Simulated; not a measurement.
# LiAu (Pm-3m): phonon inputs changed, part 2 of 3

Aim: a phonon run on LiAu (Pm-3m) at the usual settings, then tests of other inputs against it.

DFT PBEsol, scalar-relativistic, plane waves, PAW.

So far, highest frequency on the path or at a solved wavevector (cm⁻¹): step 3 (response at finite wavevector) 435.

### Step 4. Test: a typed displacement of 0.3 Å

The change under test: a typed displacement of 0.3 Å. A short step drowns in force noise and a long one picks up anharmonic terms. Against the base run the input also has finite displacements, to which this key belongs, in place of linear response, in the unit cell and a cap on SCF iterations.

input.yaml

```yaml
crystal:
  lattice:
    - [3.0576134474, 0.0, 0.0]
    - [0.0, 3.0576134474, 0.0]
    - [0.0, 0.0, 3.0576134474]
  atoms:
    - { symbol: Li, position: [0.0, 0.0, 0.0] }
    - { symbol: Au, position: [0.5, 0.5, 0.5] }
kpoints:
  mp_grid: { grid: [12, 12, 12] }
hamiltonian:
  xc: pbesol
scf:
  occupations: { method: methfessel_paxton, width: 0.15 }
  max_iter: 50
output:
  eigenvalues: true
phonons:
  method: fd
  supercell: [1, 1, 1]
  amplitude: 0.3
```

Command:

```console
dft run input.yaml --threads 4 --pin off --max-ram 7168MiB --backend cpu --events-out ev --progress --plain --runs-dir out
```

Numbers of over 12 decimals in the logs are rounded to 6 here.

What it wrote:

```text
[...]
Crystal: 2 atoms, lattice volume = 28.586 Å³
Basis set: ecut = 420 eV, 587 PW (Γ), exchange–correlation on 48×48×48 points (8 copies of the dense FFT grid, shifted against one another)
Bands: 15, of which v1, the nominal top of the filled ones, is band 11 counted from 1 (10 counted from 0)
Symmetry: 48 space group operations
k-points: 84 of 1728
[...]
SCF iter   1: F=—  HF=-13211.105889 eV  |F-HF|=—  |Δ(HF+E_count)|=         —  Δρ=5.03e-3  dr2=6.83e-3  ethr=1.77e-3  ⟨swp⟩=4.3  Hψ=5638  notcnv=0
[...]
SCF iter   7: F=-13211.103670 eV  HF=-13211.103670 eV  |F-HF|=0.00e0  |Δ(HF+E_count)|=  2.73e-11  S|Δr|=    0.00e0  Δρ=1.72e-7  dr2=1.92e-12  ethr=4.24e-12  ⟨swp⟩=2.0  Hψ=4047  notcnv=0
SCF 1 converged in 7 iterations: F = -13211.103670 eV  dr2 = 1.92e-12
[...]
Symmetry: 6 space group operations
k-points: 189 of 1728 (time reversal used)
[...]
SCF iter   8: F=-13210.950339 eV  HF=-13210.950339 eV  |F-HF|=5.46e-12  |Δ(HF+E_count)|=  8.51e-10  S|Δr|=    0.00e0  Δρ=3.35e-7  dr2=1.60e-11  ethr=1.00e-12  ⟨swp⟩=4.6  Hψ=9975  notcnv=0
SCF 2 converged in 8 iterations: F = -13210.950339 eV  dr2 = 1.60e-11
[...]
SCF iter   8: F=-13210.950339 eV  HF=-13210.950339 eV  |F-HF|=1.82e-12  |Δ(HF+E_count)|=  7.22e-10  S|Δr|=    0.00e0  Δρ=3.33e-7  dr2=8.74e-12  ethr=1.00e-12  ⟨swp⟩=4.9  Hψ=10336  notcnv=0
SCF 3 converged in 8 iterations: F = -13210.950339 eV  dr2 = 8.74e-12
the harmonic batch is solved at displacements of 0.01875 Å and a dr2 threshold of 1.0e-9 eV too, to whose constants those of the typed 0.3 Å and 1.0e-9 eV are held (scf.occupations.method, Limitations)
SCF iter   1: F=—  HF=-13211.105889 eV  |F-HF|=—  |Δ(HF+E_count)|=         —  Δρ=5.03e-3  dr2=6.83e-3  ethr=1.77e-3  ⟨swp⟩=4.3  Hψ=5638  notcnv=0
[...]
SCF iter   7: F=-13211.103670 eV  HF=-13211.103670 eV  |F-HF|=0.00e0  |Δ(HF+E_count)|=  2.73e-11  S|Δr|=    0.00e0  Δρ=1.72e-7  dr2=1.92e-12  ethr=4.24e-12  ⟨swp⟩=2.0  Hψ=4047  notcnv=0
SCF 4 converged in 7 iterations: F = -13211.103670 eV  dr2 = 1.92e-12
[...]
SCF iter   7: F=-13211.103113 eV  HF=-13211.103113 eV  |F-HF|=3.64e-12  |Δ(HF+E_count)|=  6.57e-10  S|Δr|=    0.00e0  Δρ=2.07e-7  dr2=7.07e-12  ethr=1.00e-12  ⟨swp⟩=4.1  Hψ=9031  notcnv=0
SCF 5 converged in 7 iterations: F = -13211.103113 eV  dr2 = 7.07e-12
[...]
SCF iter   7: F=-13211.103113 eV  HF=-13211.103113 eV  |F-HF|=1.46e-11  |Δ(HF+E_count)|=  8.73e-11  S|Δr|=    0.00e0  Δρ=2.77e-7  dr2=1.54e-11  ethr=1.00e-12  ⟨swp⟩=4.4  Hψ=9793  notcnv=0
SCF 6 converged in 7 iterations: F = -13211.103113 eV  dr2 = 1.54e-11
WARN: the harmonic batch is taken at displacements of 0.01875 Å and a dr2 threshold of 1.0e-9 eV from here on, in place of the typed 0.3 Å and 1.0e-9 eV, a step that its levels, its solves or its constants may not bear out (scf.occupations.method, Limitations); of what is allowed (1 % of a squared frequency or a pattern's product, and what the solves leave) the two part by 14.92
[...]
SCF iter   1: F=—  HF=-13211.105889 eV  |F-HF|=—  |Δ(HF+E_count)|=         —  Δρ=5.03e-3  dr2=6.83e-3  ethr=1.77e-3  ⟨swp⟩=4.3  Hψ=5638  notcnv=0
[...]
SCF iter   7: F=-13211.103670 eV  HF=-13211.103670 eV  |F-HF|=1.82e-12  |Δ(HF+E_count)|=  9.09e-12  S|Δr|=    0.00e0  Δρ=1.91e-7  dr2=1.97e-12  ethr=4.00e-12  ⟨swp⟩=4.2  Hψ=3893  notcnv=0
SCF 7 converged in 7 iterations: F = -13211.103670 eV  dr2 = 1.97e-12
[...]
SCF iter   7: F=-13211.103531 eV  HF=-13211.103531 eV  |F-HF|=5.46e-12  |Δ(HF+E_count)|=  1.56e-10  S|Δr|=    0.00e0  Δρ=1.05e-7  dr2=1.78e-12  ethr=1.00e-12  ⟨swp⟩=4.0  Hψ=8261  notcnv=0
SCF 8 converged in 7 iterations: F = -13211.103531 eV  dr2 = 1.78e-12
[...]
SCF iter   7: F=-13211.103531 eV  HF=-13211.103531 eV  |F-HF|=1.82e-12  |Δ(HF+E_count)|=  3.64e-12  S|Δr|=    0.00e0  Δρ=1.44e-7  dr2=2.86e-12  ethr=1.00e-12  ⟨swp⟩=4.0  Hψ=8945  notcnv=0
SCF 9 converged in 7 iterations: F = -13211.103531 eV  dr2 = 2.86e-12
the harmonic batch is taken at displacements of 0.009375 Å and a dr2 threshold of 8.8e-10 eV from here on, in place of 0.01875 Å and 1.0e-9 eV, a step that its levels, its solves or its constants may not bear out (scf.occupations.method, Limitations); of what is allowed (1 % of a squared frequency or a pattern's product, and what the solves leave) the two part by 0.04
SCF converged after 7 iterations
[...]
Free energy (F): -13211.103670 eV
[...]
Internal energy: -13211.104375 eV  (E = F + TS)
E sigma→0 (E₀):  -13211.103847 eV
Entropy (-TS):   0.000705 eV (0.352 meV/atom)
Fermi energy:    13.268812 eV
[...]
--- Band table (eV; the first three rows and the last of 84) ---
  k-point 0: bands = [... 7 lower, 7.7489, 10.2126, 10.2126, 10.2126, 20.4232, 20.4232, 20.4232, 27.0514]
  k-point 1: bands = [... 7 lower, 7.8230, 10.1374, 10.1374, 10.2188, 19.8176, 20.6302, 20.6302, 26.8748]
  k-point 2: bands = [... 7 lower, 8.0714, 9.9408, 9.9408, 10.2356, 18.4466, 21.2216, 21.2216, 26.4148]
  k-point 83: bands = [... 7 lower, 7.7477, 11.0850, 11.0850, 17.7494, 17.7494, 17.7494, 18.9350, 21.5102]
--- Phonons: 2 displaced members + reference (amplitude 0.009375 Å, Σ member SCF iterations 14) ---
  symmetry images taken by strict's conditions (phonons.symmetry_images: auto; settled by no image being taken that strict refuses)
  ASR residual: 2.995e-4 → 0.000e0 eV/Å²; symmetrization residual: 4.082e-5 eV/Å²
  largest component of a force at the reference: 1.5e-29 eV/Å
  ASR residual per site (eV/Å²): 2.84e-5 2.99e-4
  Γ frequencies (cm⁻¹): 0.00 0.00 0.00 358.46 358.46 358.46
[...]
zero-point energy: 0.077047 eV/cell   skipped modes (ω ≤ 0): 3   left out of the sums: 6.25e-5 of the cell's modes: C_V's classical limit lies that fraction below 3 k_B per atom; for a crystal, a wire or a layer, F and S can be off by more, and a phonons.interpolated_qmesh denser along its periods is the remedy for the sampling
```

Run time: 32 s. Hardware: 4 threads of Arm Neoverse N1, shared host; peak memory 0.41 GiB.

Numbers from this step:

| Quantity | Value |
| --- | --- |
| sum-rule residual before enforcement | 2.99e-4 eV/Å² |
| highest optical mode at the zone centre (no LO-TO term) | 358.5 cm⁻¹ |
| lowest optical zone-centre mode | 358.5 cm⁻¹ |

Patterns of degenerate modes are one choice out of their space. The modes at Γ (shares of kinetic energy by element, %):

```
mode  frequency (cm⁻¹)  symmetry  Li %  Au %
   1               0.0  acoustic     3    97
   2               0.0  acoustic     3    97
   3               0.0  acoustic     3    97
   4             358.5       T1u    97     3
   5             358.5       T1u    97     3
   6             358.5       T1u    97     3
```

With finite displacements and a typed displacement of 0.3 Å in place of linear response, the modes at Γ move by less than 0.1 cm⁻¹. The program judged the typed step too long and went on with 0.009375 Å, as its log says.

### Step 5. Test: first element's mass doubled

The change under test: first element's mass doubled. Force constants stay, and frequencies scale with the masses. Against the base run the input also has a 2×2×2 q mesh.

input.yaml, the sections that differ from step 4:

```yaml
scf:
  occupations: { method: methfessel_paxton, width: 0.15 }
phonons:
  method: dfpt
  qmesh: [2, 2, 2]
  temperatures: { t_max: 1000, t_step: 50 }
  qpath:
    path:
      - [[0.0, 0.0, 0.0], [0.0, 0.5, 0.0], [0.5, 0.5, 0.0], [0.0, 0.0, 0.0], [0.5, 0.5, 0.5], [0.0, 0.5, 0.0]]
      - [[0.5, 0.5, 0.5], [0.5, 0.5, 0.0]]
    npoints: 10
  masses: [{ species: Li, mass: 13.88 }]
# crystal, kpoints, hamiltonian, output: as in step 4
```

What it wrote:

```text
[...]
Crystal: 2 atoms, lattice volume = 28.586 Å³
Basis set: ecut = 420 eV, 587 PW (Γ), exchange–correlation on 48×48×48 points (8 copies of the dense FFT grid, shifted against one another)
Bands: 15, of which v1, the nominal top of the filled ones, is band 11 counted from 1 (10 counted from 0)
Symmetry: 48 space group operations
k-points: 84 of 1728
[...]
SCF iter   1: F=—  HF=-13211.105893 eV  |F-HF|=—  |Δ(HF+E_count)|=         —  Δρ=5.03e-3  dr2=6.83e-3  ethr=1.77e-3  ⟨swp⟩=4.3  Hψ=5638  notcnv=0
[...]
SCF iter   7: F=-13211.103670 eV  HF=-13211.103670 eV  |F-HF|=3.64e-12  |Δ(HF+E_count)|=  2.18e-11  S|Δr|=    0.00e0  Δρ=1.93e-7  dr2=2.05e-12  ethr=1.00e-12  ⟨swp⟩=4.3  Hψ=5967  notcnv=0
SCF 1 converged in 7 iterations: F = -13211.103670 eV  dr2 = 2.05e-12
[...]
SCF iter   2: F=-13211.103670 eV  HF=-13211.103670 eV  |F-HF|=5.46e-12  |Δ(HF+E_count)|=   2.68e-7  S|Δr|=    0.00e0  Δρ=1.07e-7  dr2=1.03e-12  ethr=1.00e-12  ⟨swp⟩=5.4  Hψ=4749  notcnv=0
SCF 2 converged in 2 iterations: F = -13211.103670 eV  dr2 = 1.03e-12
[...]
SCF converged after 7 iterations
[...]
Free energy (F): -13211.103670 eV
[...]
Internal energy: -13211.104375 eV  (E = F + TS)
E sigma→0 (E₀):  -13211.103847 eV
Entropy (-TS):   0.000705 eV (0.352 meV/atom)
Fermi energy:    13.268812 eV
[...]
--- Band table (eV; the first three rows and the last of 84) ---
  k-point 0: bands = [... 7 lower, 7.7489, 10.2126, 10.2126, 10.2126, 20.4232, 20.4232, 20.4232, 27.0514]
  k-point 1: bands = [... 7 lower, 7.8230, 10.1374, 10.1374, 10.2188, 19.8176, 20.6302, 20.6302, 26.8748]
  k-point 2: bands = [... 7 lower, 8.0714, 9.9408, 9.9408, 10.2356, 18.4466, 21.2216, 21.2216, 26.4148]
  k-point 83: bands = [... 7 lower, 7.7477, 11.0850, 11.0850, 17.7494, 17.7494, 17.7494, 18.9350, 21.5102]
[...]
ASR residual: 1.595e-4 → 0.000e0 eV/Å²; symmetrization residual: 2.389e-7 eV/Å²
  ASR residual per site (eV/Å²): 3.50e-7 1.59e-4
  Γ frequencies (cm⁻¹): 0.00 0.00 0.00 257.73 257.73 257.73
--- Phonons (arbitrary-q DFPT): 4 irreducible q on the 2×2×2 mesh ---
[...]
interpolated dispersion: 62 rows × 6 modes
[...]
```

Wall time 81 s (4 threads); peak memory 0.65 GiB.

Numbers from this step:

```
sum-rule residual before enforcement                       : 1.59e-4 eV/Å²
lowest frequency on the path                               : 0 cm⁻¹
highest frequency on the path or at a solved wavevector    : 307.9 cm⁻¹
mean frequency                                             : 168.9 cm⁻¹
highest optical mode at the zone centre (no LO-TO term)    : 257.7 cm⁻¹
lowest optical zone-centre mode                            : 257.7 cm⁻¹
lowest mode on the q mesh (acoustic modes at Γ apart)      : 49.26 cm⁻¹
edges of the widest gap between branches, on path and mesh : 89.7, 232.1 cm⁻¹
```

Frequencies (cm⁻¹) solved at each irreducible wavevector; negative means imaginary. Frequencies by wavevector, by row:

```
q in reciprocal lattice units  star  mode 1  mode 2  mode 3  mode 4  mode 5  mode 6
                        0 0 0     1       0       0       0   257.7   257.7   257.7
                     0 0 -0.5     3    74.5    74.5    89.7   255.2   255.2   307.9
                  0 -0.5 -0.5     3    49.3    49.3      84   232.1   275.6   275.6
               -0.5 -0.5 -0.5     1    84.4    84.4    84.4   292.9   292.9   292.9
```

With first element's mass doubled the modes at Γ move by up to 100.7 cm⁻¹.

### Step 6. Test: a typed displacement of 0.08 Å

The change under test: a typed displacement of 0.08 Å. A short step drowns in force noise and a long one picks up anharmonic terms. Against the base run the input also has finite displacements, to which this key belongs, in place of linear response, in a 2×2×2 supercell.

Changes to input.yaml since step 5:

```diff
@@ -17,4 +17,4 @@
 phonons:
-  method: dfpt
-  qmesh: [2, 2, 2]
+  method: fd
+  supercell: [2, 2, 2]
   temperatures: { t_max: 1000, t_step: 50 }
@@ -25,2 +25,2 @@
     npoints: 10
-  masses: [{ species: Li, mass: 13.88 }]
+  amplitude: 0.08
```

What it wrote:

```text
[...]
Crystal: 16 atoms, lattice volume = 228.685 Å³
Basis set: ecut = 420 eV, 4457 PW (Γ), exchange–correlation on 90×90×90 points (8 copies of the dense FFT grid, shifted against one another)
Bands: 104, of which v1, the nominal top of the filled ones, is band 88 counted from 1 (87 counted from 0)
Symmetry: 384 space group operations
k-points: 20 of 216
[...]
SCF iter   1: F=—  HF=-105688.829363 eV  |F-HF|=—  |Δ(HF+E_count)|=         —  Δρ=1.44e-7  dr2=2.31e-11  ethr=5.68e-12  ⟨swp⟩=3.0  Hψ=5293  notcnv=0
[...]
SCF iter   2: F=-105688.829363 eV  HF=-105688.829363 eV  |F-HF|=1.46e-11  |Δ(HF+E_count)|=  1.46e-11  S|Δr|=    0.00e0  Δρ=5.09e-8  dr2=2.14e-12  ethr=1.00e-12  ⟨swp⟩=3.0  Hψ=4583  notcnv=0
SCF 1 converged in 2 iterations: F = -105688.829363 eV  dr2 = 2.14e-12
[...]
Crystal: 2 atoms, lattice volume = 28.586 Å³
Basis set: ecut = 420 eV, 587 PW (Γ), exchange–correlation on 48×48×48 points (8 copies of the dense FFT grid, shifted against one another)
Bands: 15, of which v1, the nominal top of the filled ones, is band 11 counted from 1 (10 counted from 0)
Symmetry: 48 space group operations
k-points: 84 of 1728
[...]
SCF iter   2: F=-13211.103670 eV  HF=-13211.103670 eV  |F-HF|=3.82e-11  |Δ(HF+E_count)|=   3.33e-6  S|Δr|=    0.00e0  Δρ=3.46e-7  dr2=4.90e-11  ethr=1.00e-12  ⟨swp⟩=5.0  Hψ=4489  notcnv=0
SCF 2 converged in 2 iterations: F = -13211.103670 eV  dr2 = 4.90e-11
[...]
Symmetry: 6 space group operations
k-points: 32 of 216 (time reversal used)
[...]
SCF iter   9: F=-105688.817707 eV  HF=-105688.817707 eV  |F-HF|=1.46e-11  |Δ(HF+E_count)|=  5.82e-11  S|Δr|=    0.00e0  Δρ=8.41e-8  dr2=2.21e-11  ethr=1.00e-12  ⟨swp⟩=4.0  Hψ=10651  notcnv=0
SCF 3 converged in 9 iterations: F = -105688.817707 eV  dr2 = 2.21e-11
Symmetry: 4 space group operations
k-points: 52 of 216 (time reversal used)
[...]
SCF iter   9: F=-105688.813987 eV  HF=-105688.813987 eV  |F-HF|=8.73e-11  |Δ(HF+E_count)|=  4.37e-11  S|Δr|=    0.00e0  Δρ=1.63e-7  dr2=6.97e-11  ethr=1.00e-12  ⟨swp⟩=4.1  Hψ=17326  notcnv=0
SCF 4 converged in 9 iterations: F = -105688.813987 eV  dr2 = 6.97e-11
[...]
SCF iter   1: F=—  HF=-105688.829363 eV  |F-HF|=—  |Δ(HF+E_count)|=         —  Δρ=1.44e-7  dr2=2.31e-11  ethr=5.68e-12  ⟨swp⟩=3.0  Hψ=5293  notcnv=0
SCF iter   2: F=-105688.829363 eV  HF=-105688.829363 eV  |F-HF|=1.46e-11  |Δ(HF+E_count)|=  1.46e-11  S|Δr|=    0.00e0  Δρ=5.09e-8  dr2=2.14e-12  ethr=1.00e-12  ⟨swp⟩=3.0  Hψ=4583  notcnv=0
SCF 5 converged in 2 iterations: F = -105688.829363 eV  dr2 = 2.14e-12
[...]
SCF iter   8: F=-105688.826459 eV  HF=-105688.826459 eV  |F-HF|=4.37e-11  |Δ(HF+E_count)|=  1.46e-11  S|Δr|=    0.00e0  Δρ=1.42e-7  dr2=4.94e-11  ethr=1.00e-12  ⟨swp⟩=4.1  Hψ=10666  notcnv=0
SCF 6 converged in 8 iterations: F = -105688.826459 eV  dr2 = 4.94e-11
[...]
SCF iter   8: F=-105688.825530 eV  HF=-105688.825530 eV  |F-HF|=4.37e-11  |Δ(HF+E_count)|=    0.00e0  S|Δr|=    0.00e0  Δρ=1.59e-7  dr2=6.65e-11  ethr=1.00e-12  ⟨swp⟩=4.0  Hψ=17316  notcnv=0
SCF 7 converged in 8 iterations: F = -105688.825530 eV  dr2 = 6.65e-11
[...]
SCF converged after 2 iterations
[...]
Free energy (F): -105688.829363 eV
[...]
Internal energy: -105688.835001 eV  (E = F + TS)
E sigma→0 (E₀):  -105688.830773 eV
Entropy (-TS):   0.005638 eV (0.352 meV/atom)
Fermi energy:    13.268812 eV
[...]
--- Band table (eV; the first three rows and the last of 20) ---
  k-point 0: bands = [... 84 lower, 12.1334, 12.1334, 12.1334, 13.1884, 13.1884, 13.1884, 13.1884, 13.1884, ... 12 higher]
  k-point 1: bands = [... 84 lower, 12.1463, 12.1463, 12.7462, 12.7462, 13.1285, 13.1285, 13.4823, 13.4823, ... 12 higher]
  k-point 2: bands = [... 84 lower, 12.2739, 12.2739, 12.4039, 12.4039, 12.9469, 12.9469, 14.2224, 14.2224, ... 12 higher]
  k-point 19: bands = [... 84 lower, 9.7079, 9.7079, 9.7079, 9.7079, 18.4469, 18.4469, 18.4469, 18.4469, ... 12 higher]
[...]
ASR residual: 1.190e-3 → 0.000e0 eV/Å²; symmetrization residual: 1.494e-4 eV/Å²
  largest component of a force at the reference: 2.0e-28 eV/Å
  ASR residual per site (eV/Å²): 1.19e-3 1.11e-3
  Γ frequencies (cm⁻¹): 0.00 0.00 0.00 358.83 358.83 358.83
[...]
```

Run time: 4 min. Hardware: 4 threads; peak memory 1.4 GiB; 13 min of CPU time.

Numbers from this step:

```
atoms in the supercell                                  : 16
sum-rule residual before enforcement                    : 0.001190 eV/Å²
highest frequency on the path or at a solved wavevector : 435.7 cm⁻¹
mean frequency                                          : 223.9 cm⁻¹
highest optical mode at the zone centre (no LO-TO term) : 358.8 cm⁻¹
lowest optical zone-centre mode                         : 358.8 cm⁻¹
```

Patterns of degenerate modes are one choice out of their space. The modes at Γ (shares of kinetic energy by element, %):

```
mode  frequency (cm⁻¹)  symmetry  Li %  Au %
   1               0.0  acoustic     3    97
   2               0.0  acoustic     3    97
   3               0.0  acoustic     3    97
   4             358.8       T1u    97     3
   5             358.8       T1u    97     3
   6             358.8       T1u    97     3
```

With finite displacements and a typed displacement of 0.08 Å in place of linear response, the modes at Γ move by up to 0.4 cm⁻¹. The program judged the typed step too long and went on with 0.04 Å, as its log says.

[end of part 2 of 3]

[Logs are printed without paths, hosts, clocks, repeated set-up lines and the standing remarks that a program may print on its own settings, such as how far it seeks lower states.]

[Hosts, paths, dates, database ids (printed as entryN), source tags and the programs' standing remarks are cut or masked in the printed files.]
